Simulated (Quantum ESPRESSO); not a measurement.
# How volume moves the moments of MnS (Browneite), part 2 of 2

How does volume change the magnetic state of MnS (Browneite)?

Quantum ESPRESSO 7.5; PBE; plane waves with GBRV 1.5 PBE potentials, no spin-orbit coupling.

So far, absolute magnetization (μB): step 2 (volume 0.8, ferro +) 3.77.

### 4. Volume 0.8, no spin polarisation

File pw.py:

```python
from ase import Atoms
from ase.calculators.espresso import Espresso, EspressoProfile

atoms = Atoms(['Mn', 'S'],
    cell=[[0.0, 2.59928975, 2.59928975],
         [2.59928975, 0.0, 2.59928975],
         [2.59928975, 2.59928975, 0.0]],
    scaled_positions=[[0.0, 0.0, 0.0],
         [0.25, 0.25, 0.25]],
    pbc=True)
input_data = {
    'control': {'calculation': 'scf', 'prefix': 'pwscf', 'outdir': './tmp', 'disk_io': 'nowf', 'tprnfor': True, 'tstress': True},
    'system': {'ecutwfc': 40.0, 'ecutrho': 280.0, 'nbnd': 17, 'occupations': 'smearing', 'smearing': 'fd', 'degauss': 0.00999582},
    'electrons': {'conv_thr': 4e-09, 'electron_maxstep': 150, 'mixing_beta': 0.3},
}
atoms.calc = Espresso(
    profile=EspressoProfile(command='mpirun -n 2 pw.x -nk 2', pseudo_dir='pseudo'),
    pseudopotentials={'Mn': 'mn_pbe_v1.5.uspp.F.UPF', 'S': 's_pbe_v1.4.uspp.F.UPF'},
    input_data=input_data,
    kpts=(6, 6, 6),
    koffset=(0, 0, 0))
atoms.get_potential_energy()
energy = atoms.calc.results['free_energy']
print(f'free energy: {energy:.6f} eV')
```

The run is started by

```sh
> OMP_NUM_THREADS=1 python3 pw.py > pw.log
```

The log of the run:

```text
     [... lines left out ...]
free energy: -3201.957781 eV
--- espresso.pwo ---
Program PWSCF v.7.5 starts
     [... lines left out ...]
     number of atoms/cell      =            2
     [... lines left out ...]
     number of electrons       =        21.00
     number of Kohn-Sham states=           17
     kinetic-energy cutoff     =      40.0000  Ry
     charge density cutoff     =     280.0000  Ry
     scf convergence threshold =      4.0E-09
     [... lines left out ...]
     24 Sym. Ops. (no inversion) found
     [... lines left out ...]
     number of k points=    16  Fermi-Dirac smearing, width (Ry)=  0.0100
     [... lines left out ...]
     iteration # 11     ecut=    40.00 Ry     beta= 0.30
     [... lines left out ...]
     the Fermi energy is     9.5401 ev
!    total energy              =    -235.33957675 Ry
     estimated scf accuracy    <          7.3E-10 Ry
     smearing contrib. (-TS)   =      -0.01194117 Ry
     [... lines left out ...]
     convergence has been achieved in  11 iterations
     [... lines left out ...]
     Total force =     0.000000     Total SCF correction =     0.000000
     [... lines left out ...]
          total   stress  (Ry/bohr**3)                   (kbar)     P=     -125.87
     [... lines left out ...]
```

Run time: 4.8 s. Hardware: 2 MPI ranks of Intel Xeon 6975P-C (Granite Rapids), shared host; peak memory 0.27 GiB.

Read from the output:

```
smearing term TS : 0.1625 eV
pressure         : -12.59 GPa
final state      : non-magnetic (no spin polarisation)
```

### 5. Volume 1.16, ferro +

File pw.py:

```python
from ase import Atoms
from ase.calculators.espresso import Espresso, EspressoProfile

atoms = Atoms(['Mn', 'S'],
    cell=[[0.0, 2.94200921, 2.94200921],
         [2.94200921, 0.0, 2.94200921],
         [2.94200921, 2.94200921, 0.0]],
    scaled_positions=[[0.0, 0.0, 0.0],
         [0.25, 0.25, 0.25]],
    pbc=True,
    magmoms=[4.5, 0.0])
input_data = {
    'control': {'calculation': 'scf', 'prefix': 'pwscf', 'outdir': './tmp', 'disk_io': 'nowf', 'tprnfor': True, 'tstress': True},
    'system': {'ecutwfc': 40.0, 'ecutrho': 280.0, 'nbnd': 19, 'occupations': 'smearing', 'smearing': 'fd', 'degauss': 0.00999582, 'nspin': 2},
    'electrons': {'conv_thr': 4e-09, 'electron_maxstep': 150, 'mixing_beta': 0.3},
}
atoms.calc = Espresso(
    profile=EspressoProfile(command='mpirun -n 2 pw.x -nk 2', pseudo_dir='pseudo'),
    pseudopotentials={'Mn': 'mn_pbe_v1.5.uspp.F.UPF', 'S': 's_pbe_v1.4.uspp.F.UPF'},
    input_data=input_data,
    kpts=(6, 6, 6),
    koffset=(0, 0, 0))
atoms.get_potential_energy()
energy = atoms.calc.results['free_energy']
print(f'free energy: {energy:.6f} eV')
print('site moments (muB):', atoms.get_magnetic_moments().round(3))
```

The run is started by

```sh
> OMP_NUM_THREADS=1 python3 pw.py > pw.log
```

The log of the run:

```text
     [... lines left out ...]
free energy: -3202.402753 eV
site moments (muB): [4.34  0.102]
--- espresso.pwo ---
Program PWSCF v.7.5 starts
     [... lines left out ...]
     number of atoms/cell      =            2
     [... lines left out ...]
     number of electrons       =        21.00
     number of Kohn-Sham states=           19
     kinetic-energy cutoff     =      40.0000  Ry
     charge density cutoff     =     280.0000  Ry
     scf convergence threshold =      4.0E-09
     [... lines left out ...]
     24 Sym. Ops. (no inversion) found
     [... lines left out ...]
     number of k points=    16  Fermi-Dirac smearing, width (Ry)=  0.0100
     [... lines left out ...]
     iteration # 10     ecut=    40.00 Ry     beta= 0.30
     [... lines left out ...]
     Magnetic moment per site  (integrated on atomic sphere of radius R)
     atom   1 (R=0.253)  charge= 13.0563  magn=  4.3400
     atom   2 (R=0.253)  charge=  4.4698  magn=  0.1021
     [... lines left out ...]
     the Fermi energy is     5.7689 ev
!    total energy              =    -235.37228159 Ry
     estimated scf accuracy    <          1.5E-09 Ry
     smearing contrib. (-TS)   =      -0.00098429 Ry
     [... lines left out ...]
     total magnetization       =     4.98 Bohr mag/cell
     absolute magnetization    =     4.98 Bohr mag/cell
     convergence has been achieved in  10 iterations
     [... lines left out ...]
     Total force =     0.000000     Total SCF correction =     0.000000
     [... lines left out ...]
          total   stress  (Ry/bohr**3)                   (kbar)     P=      -59.49
     [... lines left out ...]
```

Wall time 9.7 s (2 MPI ranks); peak memory 0.27 GiB; 18 s of CPU time.

This step gave:

```
smearing term TS       : 0.01339 eV
pressure               : -5.949 GPa
magnetization          : 4.978 μB
absolute magnetization : 4.978 μB
final state            : ferromagnetic
largest moment         : 4.340 μB
```

### 6. All points

The runs not shown differ from these in the moved quantity alone.

States, by row:

| volume | ferro + | antiferro q=(0,1/2,1/2) +- | no spin polarisation |
| --- | --- | --- | --- |
| 0.8 | ferromagnetic | antiferromagnetic | non-magnetic |
| 0.86 | ferromagnetic | antiferromagnetic | non-magnetic |
| 0.92 | ferromagnetic | antiferromagnetic | non-magnetic |
| 0.96 | ferromagnetic | antiferromagnetic | non-magnetic |
| 1 | ferromagnetic | antiferromagnetic | non-magnetic |
| 1.05 | ferromagnetic | antiferromagnetic | non-magnetic |
| 1.1 | ferromagnetic | antiferromagnetic | non-magnetic |
| 1.16 | ferromagnetic | antiferromagnetic | non-magnetic |

The largest site moment by volume:

| volume (factor) | ferro + (μB) | antiferro q=(0,1/2,1/2) +- (μB) |
| --- | --- | --- |
| 0.800 | 3.23 | 3.38 |
| 0.860 | 3.63 | 3.63 |
| 0.920 | 3.90 | 3.81 |
| 0.960 | 4.02 | 3.90 |
| 1.000 | 4.12 | 3.98 |
| 1.050 | 4.21 | 4.07 |
| 1.100 | 4.28 | 4.15 |
| 1.160 | 4.34 | 4.22 |

Table of energy less that of the parallel start by volume; values in meV a seeded atom:

```
volume (factor)  antiferro q=(0,1/2,1/2) +-  no spin polarisation
          0.800                        -390                   289
          0.860                        -383                   669
          0.920                        -341                  1059
          0.960                        -305                  1307
          1.000                        -269                  1541
          1.050                        -224                  1810
          1.100                        -185                  2051
          1.160                        -146                  2304
```

Energy over the lowest against volume; values in meV an atom:

```csv
volume (factor),ferro +,"antiferro q=(0,1/2,1/2) +-",no spin polarisation
0.800,288,93.0,433
0.860,219,27.1,553
0.920,171,0.216,700
0.960,153,0,806
1.000,145,11.2,916
1.050,150,38.3,1055
1.100,170,77.7,1196
1.160,210,137,1362
```

### 7. Outcome

- moment, parallel start: 3.23 to 4.34 μB
- states met from these starts: antiferromagnetic and ferromagnetic

In words: The moment of the parallel start goes from 3.23 μB at 0.8 to 4.34 μB at 1.16. The net moment of the cell goes from 3.77 to 4.98 μB. The radius of the spheres follows the nearest distance, so part of the change of the site moments is the spheres'. The largest moment of the start antiferro q=(0,1/2,1/2) +- lies between 3.38 and 4.22 μB. The start antiferro q=(0,1/2,1/2) +- lies under the parallel one at every finished point, by 146 to 390 meV a seeded atom. Energies are free energies at an electronic temperature of 1580 K, which lowers moments and differences where the moments are itinerant. No Hubbard term acts here. In such compounds local and semilocal functionals without one often delocalise the d electrons, and can shrink or lose moments and miss the size, sign and order of the couplings.

[Logs and program files are shortened in this print: banners, set-up blocks, solver, clock and traceback lines can be left out without a mark of their own.]

[Logs are printed without paths, hosts, clocks, repeated set-up lines and the standing remarks that a program may print on its own settings, such as how far it seeks lower states.]

[Hosts, paths, dates, database ids (printed as entryN), source tags and the programs' standing remarks are cut or masked in the printed files.]

[Where a cell is said to come from a database of computed structures, the database is the Materials Project.]
